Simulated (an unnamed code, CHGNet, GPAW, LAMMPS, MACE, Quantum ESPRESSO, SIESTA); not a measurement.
**Running liquid 46P2O5-23Na2O-23ZnO-8NiO (mol %) at 1800 K (59 atoms) with SIESTA**

Wanted: SIESTA inputs and outputs for liquid 46P2O5-23Na2O-23ZnO-8NiO (mol %) at 1800 K (59 atoms), checked against a plane-wave reference.

Main program and level: SIESTA 5.4.2; the method is named at each step.

### Step 1. Set-up

The cell holds 59 atoms: 12 P, 6 Na, 3 Zn, 1 Ni and 37 O. Cell: a = 9.787 Å, b = 9.787 Å, c = 9.787 Å, α = 90.0°, β = 90.0°, γ = 90.0°. 59 atoms (12 P, 6 Na, 3 Zn, 1 Ni, 37 O) placed at random at 2.82 g/cm³, melted at 4000 K for 10 ps at fixed volume with the Morse and Coulomb pair potential with partial charges (Pedone, Malavasi, Menziani, Cormack and Segre, J. Phys. Chem. B 110, 11780 (2006)). Snapshot at the end of a hold of 10 ps at 1800 K and zero pressure.

The yardstick, on the same geometry:

- method: Kohn-Sham DFT, PBE, SSSP efficiency 1.3.0 pseudopotentials, plane waves (Quantum ESPRESSO 7.5); sssp-pbe-1.3.0-efficiency, cutoffs 60/480 Ry, Γ point
- r.m.s. force component: 2.34 eV/Å
- longest force: 9.656 eV/Å
- pressure: 2.476 GPa
- time: 10 min on 4 MPI ranks of Arm Neoverse V1, shared host
- CPU time: 40 min

### Step 2. PBE, DZP, shift 0.01 Ry, mesh 500 Ry

Method: Kohn-Sham DFT, PBE, PseudoDojo 0.4.1 norm-conserving pseudopotentials (converted to PSML), numerical atomic orbitals (DZP), diagonalisation.

The .psml files are PseudoDojo norm-conserving potentials that we converted to this format, checked against plane waves on the same files for H, C, O, Si, Ge and Ca alone.

The input, input.fdf:

```
SystemLabel cell
NumberOfAtoms 59
NumberOfSpecies 5
%block ChemicalSpeciesLabel
  1 15 P
  2 11 Na
  3 30 Zn
  4 28 Ni
  5 8 O
%endblock ChemicalSpeciesLabel
LatticeConstant 1.0 Ang
%block LatticeVectors
  9.78720 0.00000 0.00000
  0.00000 9.78720 0.00000
  0.00000 0.00000 9.78720
%endblock LatticeVectors
PAO.BasisSize DZP
PAO.EnergyShift 0.01 Ry
XC.Functional GGA
XC.Authors PBE
MeshCutoff 500 Ry
%block kgrid_Monkhorst_Pack
  1 0 0 0.0
  0 1 0 0.0
  0 0 1 0.0
%endblock kgrid_Monkhorst_Pack
SolutionMethod diagon
OccupationFunction FD
ElectronicTemperature 580 K
SCF.Mixer.Method Pulay
SCF.Mixer.Weight 0.05
SCF.Mixer.History 8
SCF.Mix Hamiltonian
MaxSCFIterations 300
SCF.DM.Tolerance 1e-04
SCF.H.Tolerance 1.0e-3 eV
Spin polarized
%block DM.InitSpin
  22 2.0
%endblock DM.InitSpin
WriteForces T
Write.HirshfeldPop T
Write.VoronoiPop T
Write.DM F
Write.H F
XML.Write F
AtomicCoordinatesFormat Fractional
%block AtomicCoordinatesAndAtomicSpecies
  0.48065 0.70059 0.16640 1
  0.28995 0.87238 0.33735 1
  0.03351 0.74913 0.23716 1
  0.13375 0.15711 0.17923 1
  0.90767 0.20263 0.51924 1
  0.79186 0.36634 0.00801 1
  0.29735 0.61081 0.57078 1
  0.03859 0.73463 0.69279 1
  0.74248 0.16396 0.25281 1
  0.73246 0.76972 0.34272 1
  0.70032 0.24069 0.75607 1
  0.27113 0.25554 0.91233 1
  0.58418 0.95538 0.58444 2
  0.37670 0.34777 0.31423 2
  0.45945 0.06773 0.11550 2
  0.79070 0.71237 0.06742 2
  0.41681 0.92866 0.88349 2
  0.73792 0.61555 0.64459 2
  0.51169 0.46986 0.85243 3
  0.11428 0.53719 0.91595 3
  0.09645 0.42918 0.39602 3
  0.18121 0.03497 0.64744 4
  0.92915 0.41961 0.01256 5
  0.01279 0.11220 0.56086 5
  0.41193 0.60588 0.67149 5
  0.79932 0.18450 0.63639 5
  0.84212 0.16711 0.37587 5
  0.60626 0.13508 0.81127 5
  0.27329 0.46425 0.51239 5
  0.78623 0.26777 0.88236 5
  0.35062 0.97288 0.44983 5
  0.89329 0.78066 0.27700 5
  0.28751 0.14916 0.79528 5
  0.00650 0.68155 0.82393 5
  0.41776 0.29113 0.95524 5
  0.99384 0.09934 0.15930 5
  0.23003 0.03423 0.22047 5
  0.41797 0.57441 0.20310 5
  0.62865 0.37572 0.71481 5
  0.31102 0.73504 0.45830 5
  0.71103 0.04310 0.15537 5
  0.06825 0.78284 0.07973 5
  0.74981 0.62778 0.38838 5
  0.14943 0.61339 0.63828 5
  0.11856 0.87024 0.68526 5
  0.17408 0.18761 0.03163 5
  0.66846 0.46351 0.99387 5
  0.37402 0.82456 0.22074 5
  0.13178 0.83638 0.32705 5
  0.50484 0.74219 0.01764 5
  0.15540 0.27778 0.25837 5
  0.22252 0.38867 0.86829 5
  0.96554 0.34878 0.53009 5
  0.61023 0.19709 0.33419 5
  0.07118 0.59724 0.26884 5
  0.60068 0.75482 0.24392 5
  0.69878 0.88629 0.43515 5
  0.76866 0.27762 0.14341 5
  0.91426 0.75126 0.60486 5
%endblock AtomicCoordinatesAndAtomicSpecies
```

Launch:

```
$ OMP_NUM_THREADS=1 mpirun -np 2 siesta < input.fdf > output.txt
```

What it wrote:

```text
Version         : 5.4.2
reinit: System Name:
reinit: System Label: cell
NOTE on units for spin output:
{S} is the spin magnetic moment, in units of the Bohr magneton,
assuming a g-factor for the electron spin of exactly 2.
The spin magnetic moment is then numerically equal to the charge inbalance,
in units of electrons, between the spin-up and -down channels.
initatom: Reading input for the pseudopotentials and atomic orbitals ----------
Species number:   1 Atomic number:   15 Label: P
Species number:   2 Atomic number:   11 Label: Na
Species number:   3 Atomic number:   30 Label: Zn
Species number:   4 Atomic number:   28 Label: Ni
Species number:   5 Atomic number:    8 Label: O
Ground state valence configuration (from tables):   3s02  3p03  3d00  4f00
Ground state valence configuration (from tables):   3s01  3p00  3d00  4f00
Ground state valence configuration (from tables):   4s02  4p00  3d10  4f00
Ground state valence configuration (from tables):   4s02  4p00  3d08  4f00
Ground state valence configuration (from tables):   2s02  2p04  3d00  4f00
---- Processing specs for species: P
GGA--PBE XC_GGA_X_PBE--XC_GGA_C_PBE pb
---- Processing specs for species: Na
GGA--PBE XC_GGA_X_PBE--XC_GGA_C_PBE pb
Semicore shell(s) with  8 electrons included in the valence for Na
---- Processing specs for species: Zn
GGA--PBE XC_GGA_X_PBE--XC_GGA_C_PBE pb
Semicore shell(s) with  8 electrons included in the valence for Zn
---- Processing specs for species: Ni
GGA--PBE XC_GGA_X_PBE--XC_GGA_C_PBE pb
Semicore shell(s) with  8 electrons included in the valence for Ni
---- Processing specs for species: O
GGA--PBE XC_GGA_X_PBE--XC_GGA_C_PBE pb
Semicore shell(s): 2s 2p
Fallback to non-perturbative polarization scheme for Na
Please see the manual if this is not desired in principle
Semicore shell(s): 3s 3p
Fallback to non-perturbative polarization scheme for Zn
Please see the manual if this is not desired in principle
Semicore shell(s): 3s 3p
[... lines left out ...]
Total number of electrons:   414.000000
[... lines left out ...]
stepf: Fermi-Dirac step function
        iscf     Eharris(eV)        E_KS(eV)     FreeEng(eV)     dDmax    Ef(eV) dHmax(eV)
   scf:    1   -45820.914961   -47284.728542   -47285.399415  0.794590 -0.848452120.852736
     spin moment: {S} , |S| = {        0.0        0.0    0.90198 }     0.90198
   scf:    2   -47712.272157   -47810.184307   -47810.279131  1.242553 -1.410963 88.258868
     spin moment: {S} , |S| = {        0.0        0.0    4.78019 }     4.78019
   scf:    3   -47984.071327   -47943.051221   -47943.120931  0.967931 -3.409231 17.514654
     spin moment: {S} , |S| = {        0.0        0.0    2.00003 }     2.00003
   scf:    4   -47971.632642   -47957.897862   -47957.956696  0.066069 -4.252226 14.515336
[...]
scf:   92   -47985.447010   -47985.447012   -47985.487342  0.000211 -4.669051  0.000451
     spin moment: {S} , |S| = {        0.0        0.0    1.92699 }     1.92699
   scf:   93   -47985.447013   -47985.447012   -47985.487342  0.000050 -4.669061  0.000443
     spin moment: {S} , |S| = {        0.0        0.0    1.92700 }     1.92700
SCF Convergence by DM+H criterion
max |DM_out - DM_in|         :     0.0000504671
max |H_out - H_in|      (eV) :     0.0004427737
SCF cycle converged after 93 iterations
Using DM_out to compute the final energy and forces
siesta: E_KS(eV) =           -47985.4470
siesta: E_KS - E_eggbox =    -47985.4470
siesta: Atomic forces (eV/Ang):
     1   -1.869089    1.973553   -3.092992
     2   -2.399228    3.784112    6.408496
     3    6.755860   -3.936585   -6.286968
[...]
58    0.778565    2.922069   -1.342798
    59   -0.703323   -0.590910   -0.494943
----------------------------------------
   Tot   -0.050179    0.065685   -0.012726
----------------------------------------
   Max    8.408123
   Res    2.470604    sqrt( Sum f_i^2 / 3N )
----------------------------------------
   Max    8.408123    constrained
Stress tensor Voigt[x,y,z,yz,xz,xy] (kbar):      -40.74      -18.26      -17.85      -12.61       -2.68        0.70
(Free)E + p*V (eV/cell)   -47970.4971
Target enthalpy (eV/cell)   -47985.4873
siesta: Program's energy decomposition (eV):
siesta: Ebs     =     -9125.695231
siesta: Eions   =     62819.080534
siesta: Ena     =      6037.110905
siesta: Ekin    =     26619.624792
siesta: Enl     =     -9522.842910
siesta: DEna    =       156.452010
siesta: DUscf   =        39.857129
siesta: Ex      =     -7976.475884
siesta: Ec      =      -520.092520
siesta: Exc     =     -8496.568404
siesta: Eharris =    -47985.447013
siesta: Etot    =    -47985.447012
siesta: FreeEng =    -47985.487342
siesta: Final energy (eV):
siesta:  Band Struct. =   -9125.695231
siesta:       Kinetic =   26619.624792
siesta:       Hartree =   23113.255178
siesta:         Exch. =   -7976.475884
siesta:         Corr. =    -520.092520
siesta:   Exch.-corr. =   -8496.568404
siesta:  Ion-electron =  -72309.863997
siesta:       Ion-ion =  -16911.894581
siesta:         Total =  -47985.447012
siesta:         Fermi =      -4.669061
siesta: Stress tensor (static) (eV/Ang**3):
siesta:    -0.025430    0.000434   -0.001672
siesta:     0.000435   -0.011398   -0.007873
siesta:    -0.001673   -0.007872   -0.011140
siesta: Cell volume =        937.508879 Ang**3
siesta: Pressure (static):
siesta:                Solid            Molecule  Units
siesta:           0.00017415          0.00020094  Ry/Bohr**3
siesta:           0.01598949          0.01844901  eV/Ang**3
siesta:          25.61798574         29.55856887  kBar
    Orbital volume contribution        =          22.674363 eV
    (Free)E + p_basis*V_orbitals       =      -47962.812979 eV
    (Free)Eharris+ p_basis*V_orbitals  =      -47962.812979 eV
Hirshfeld Atomic Populations:
Atom #   charge [q] valence [e]      Sz [e]  Species
     1     0.385310    4.614690   -0.000076  P
     2     0.470939    4.529061   -0.000087  P
     3     0.346141    4.653859    0.000018  P
[...]
13     0.348565    8.651435   -0.000082  Na
    14     0.263893    8.736107    0.000691  Na
    15     0.275158    8.724842    0.000117  Na
[...]
19     0.961986   19.038014    0.000019  Zn
    20     0.967477   19.032523   -0.000139  Zn
    21     0.901036   19.098964    0.000069  Zn
    22     0.528936   17.471064    1.561427  Ni
    23    -0.329400    6.329400    0.000012  O
    24    -0.263751    6.263751    0.043634  O
    25    -0.343171    6.343171    0.000027  O
[...]
-------------------------------------------
 Total    -0.000001                1.926997
Voronoi Atomic Populations:
Atom #   charge [q] valence [e]      Sz [e]  Species
[...]
11     0.526401    4.473599    0.000045  P
    12     0.500808    4.499192    0.000271  P
[...]
17     0.404865    8.595135   -0.001349  Na
    18     0.313502    8.686498    0.000553  Na
    19     1.062200   18.937800   -0.000070  Zn
    20     1.062849   18.937151   -0.000215  Zn
    21     1.012042   18.987958   -0.000009  Zn
    22     0.593034   17.406966    1.570829  Ni
[...]
58    -0.154300    6.154300    0.000523  O
    59    -0.392410    6.392410    0.018484  O
-------------------------------------------
 Total    -0.000001                1.926997
```

Banners, paths, timers and routine set-up lines are dropped from the logs unmarked, and long logs keep their key lines alone; longer cuts are marked.

Numbers from this run, and their distance from the reference:

```
r.m.s. force component                  : 2.471 eV/Å
r.m.s. difference of force components   : 301.5 meV/Å
longest difference of force vectors     : 905.3 meV/Å
force difference over r.m.s. force      : 12.89 %
slope of forces against the reference's : 1.049
correlation of force components         : 0.9936
pressure                                : 2.562 GPa
pressure difference                     : 0.0858 GPa
```

Length of the force difference by element (eV/Å):

```csv
element,atoms,mean,most
Na,6,0.15,0.19
Ni,1,0.32,0.32
O,37,0.58,0.91
P,12,0.41,0.65
Zn,3,0.18,0.27
```

The surroundings of Ni22, the only Ni atom, nearest first, numbered as they follow in the input and with coordinates relative to it.

```
atom      x      y      z  distance (Å)  Hirshfeld charge (e)     Fx     Fy  Fz (eV/Å)
Ni22   0.00   0.00   0.00          0.00                  0.53  -0.04   2.04      -0.42
 O45  -0.61  -1.61   0.37          1.76                 -0.26   1.18  -1.08       0.97
 O24  -1.65   0.76  -0.85          2.00                 -0.26   5.02  -5.09       1.16
 O33   1.04   1.12   1.45          2.10                 -0.28  -1.14  -1.65      -0.72
 O31   1.66  -0.61  -1.93          2.62                 -0.31  -0.96  -0.53      -1.39
  P8  -1.40  -2.94   0.44          3.28                  0.31   1.27   3.50      -7.35
  P5  -2.68   1.64  -1.25          3.38                  0.40  -0.27   4.45      -1.67
Na17   2.31  -1.04   2.31          3.43                  0.40  -0.38  -0.10      -0.30
 P12   0.88   2.16   2.59          3.49                  0.33   2.05  -4.21       1.22
```

Forces lie 13 % from the reference's; the SCF took 93 steps.

### Step 3. PBE, SZP, shift 0.01 Ry, mesh 500 Ry

Method: Kohn-Sham DFT, PBE, PseudoDojo 0.4.1 norm-conserving pseudopotentials (converted to PSML), numerical atomic orbitals (SZP), diagonalisation.

input.fdf, as its differences from that of step 2:

```diff
@@ -16,3 +16,3 @@
 %endblock LatticeVectors
-PAO.BasisSize DZP
+PAO.BasisSize SZP
 PAO.EnergyShift 0.01 Ry
```

What it wrote:

```text
Version         : 5.4.2
reinit: System Name:
reinit: System Label: cell
NOTE on units for spin output:
{S} is the spin magnetic moment, in units of the Bohr magneton,
assuming a g-factor for the electron spin of exactly 2.
The spin magnetic moment is then numerically equal to the charge inbalance,
in units of electrons, between the spin-up and -down channels.
initatom: Reading input for the pseudopotentials and atomic orbitals ----------
Species number:   1 Atomic number:   15 Label: P
Species number:   2 Atomic number:   11 Label: Na
[... lines left out ...]
SCF Convergence by DM+H criterion
[... lines left out ...]
SCF cycle converged after 66 iterations
[... lines left out ...]
   Max   10.676815
[... lines left out ...]
   Max   10.676815    constrained
Stress tensor Voigt[x,y,z,yz,xz,xy] (kbar):      -89.27      -62.94      -66.66      -15.78       -4.94       -3.20
[... lines left out ...]
siesta: FreeEng =    -47955.473836
[... lines left out ...]
siesta:         Fermi =      -4.415181
[... lines left out ...]
siesta:          72.95634504         67.71872839  kBar
[... lines left out ...]
     2     0.488659    4.511341    0.000006  P
     3     0.345951    4.654049    0.000019  P
[...]
13     0.348266    8.651734   -0.000046  Na
    14     0.266510    8.733490    0.000671  Na
    15     0.278609    8.721391    0.000105  Na
[...]
19     1.006821   18.993179    0.000030  Zn
    20     1.022571   18.977429    0.000056  Zn
    21     0.936476   19.063524    0.000065  Zn
    22     0.590161   17.409839    1.635425  Ni
    23    -0.328764    6.328764    0.000007  O
    24    -0.271182    6.271182    0.037132  O
    25    -0.349070    6.349070   -0.000028  O
[...]
-------------------------------------------
 Total    -0.000001                1.939392
Voronoi Atomic Populations:
Atom #   charge [q] valence [e]      Sz [e]  Species
[...]
11     0.631671    4.368329    0.000082  P
    12     0.587190    4.412810    0.000524  P
[...]
17     0.400902    8.599098   -0.001258  Na
    18     0.315006    8.684994    0.000401  Na
    19     1.094325   18.905675   -0.000040  Zn
    20     1.103700   18.896300   -0.000010  Zn
    21     1.029765   18.970235   -0.000013  Zn
    22     0.640354   17.359646    1.642590  Ni
[...]
58    -0.238945    6.238945    0.000338  O
    59    -0.412152    6.412152    0.014345  O
-------------------------------------------
 Total    -0.000001                1.939392
```

Compared with the plane-wave run:

```yaml
r_m_s_force_component: 3.08 eV/Å
r_m_s_difference_of_force_components: 996.4 meV/Å
longest_difference_of_force_vectors: 3295 meV/Å
force_difference_over_r_m_s_force: 42.59 %
slope_of_forces_against_the_reference_s: 1.276
correlation_of_force_components: 0.9691
pressure: 7.296 GPa
pressure_difference: 4.82 GPa
```

This is a coarse setting, run to see what it loses.

Against the first run (13 %), the force difference from the reference is 43 %, with 541 basis functions against 767: the smaller basis costs accuracy.

### Step 4. The ladder

Differences are against the plane-wave reference, forces as r.m.s. over components; share is that over the reference's r.m.s. force, slope the least-squares factor from reference forces to these. Total energies of different programs have different zeros and aren't compared.

```csv
run,"Δ force, r.m.s. (meV/Å)",share (%),slope,Δ pressure (GPa),cores,CPU time,memory (GiB)
reference,-,-,-,-,4,40 min,3.0
"SIESTA PBE, DZP, shift 0.01 Ry, mesh 500 Ry",302,12.9,1.049,0.0858,-,-,-
"SIESTA PBE, SZP, shift 0.01 Ry, mesh 500 Ry (coarse)",996,42.6,1.276,4.82,-,-,-
```

Rows marked coarse were listed beforehand as settings not expected to be converged; some can still land near the reference.

CPU time is summed over cores on a shared host, where runs went side by side, so it is rough. Memory under MPI is the largest rank's times the ranks.

Further runs of this program without a result: SIESTA PBE, SZ, shift 0.01 Ry, mesh 500 Ry (cut off at its time limit).

### Step 5. Summary of results

| Property | Result |
| --- | --- |
| nearest in forces | SIESTA PBE, DZP, shift 0.01 Ry, mesh 500 Ry, 13 % |

What this shows: The PBE run in local orbitals, coarse settings apart, differs by 13 % (SIESTA PBE, DZP, shift 0.01 Ry, mesh 500 Ry); basis, grid and potentials can all enter. SIESTA PBE, DZP, shift 0.01 Ry, mesh 500 Ry needed 93 SCF steps. Runs with settings chosen to be coarse differ by 43 % (SIESTA PBE, SZP, shift 0.01 Ry, mesh 500 Ry), their programs' other errors included. SIESTA PBE, SZP, shift 0.01 Ry, mesh 500 Ry stiffens the forces by a factor of 1.28 while following their directions (correlation 0.969); the slopes of the 2 SIESTA runs lie between 1.05 and 1.28. In pressure, SIESTA PBE, SZP, shift 0.01 Ry, mesh 500 Ry misses by +4.8 GPa, at the same functional. The reference's pressure holds the uncorrected Pulay stress of its 60 Ry basis, so small pressure differences, and their order, may be the reference's own error. The frame stands for 1800 K, but pressures are static and levels are smeared at 580 K, under the temperature of the frame, which matters where levels are partly filled. The network of bonds at the start is that of the classical potential that made the cell, and needn't be the one that DFT or experiment would give. The electronic-structure runs sample only Γ, in a cell whose shortest periodic width is 10 Å.

[Also dropped from logs without a mark: logging warnings of Python, and SIESTA's first energy breakdown and zero terms.]

[Logs are printed without paths, hosts, clocks, repeated set-up lines and the standing remarks that a program may print on its own settings, such as how far it seeks lower states.]

[Hosts, paths, dates, database ids (printed as entryN), source tags and the programs' standing remarks are cut or masked in the printed files.]
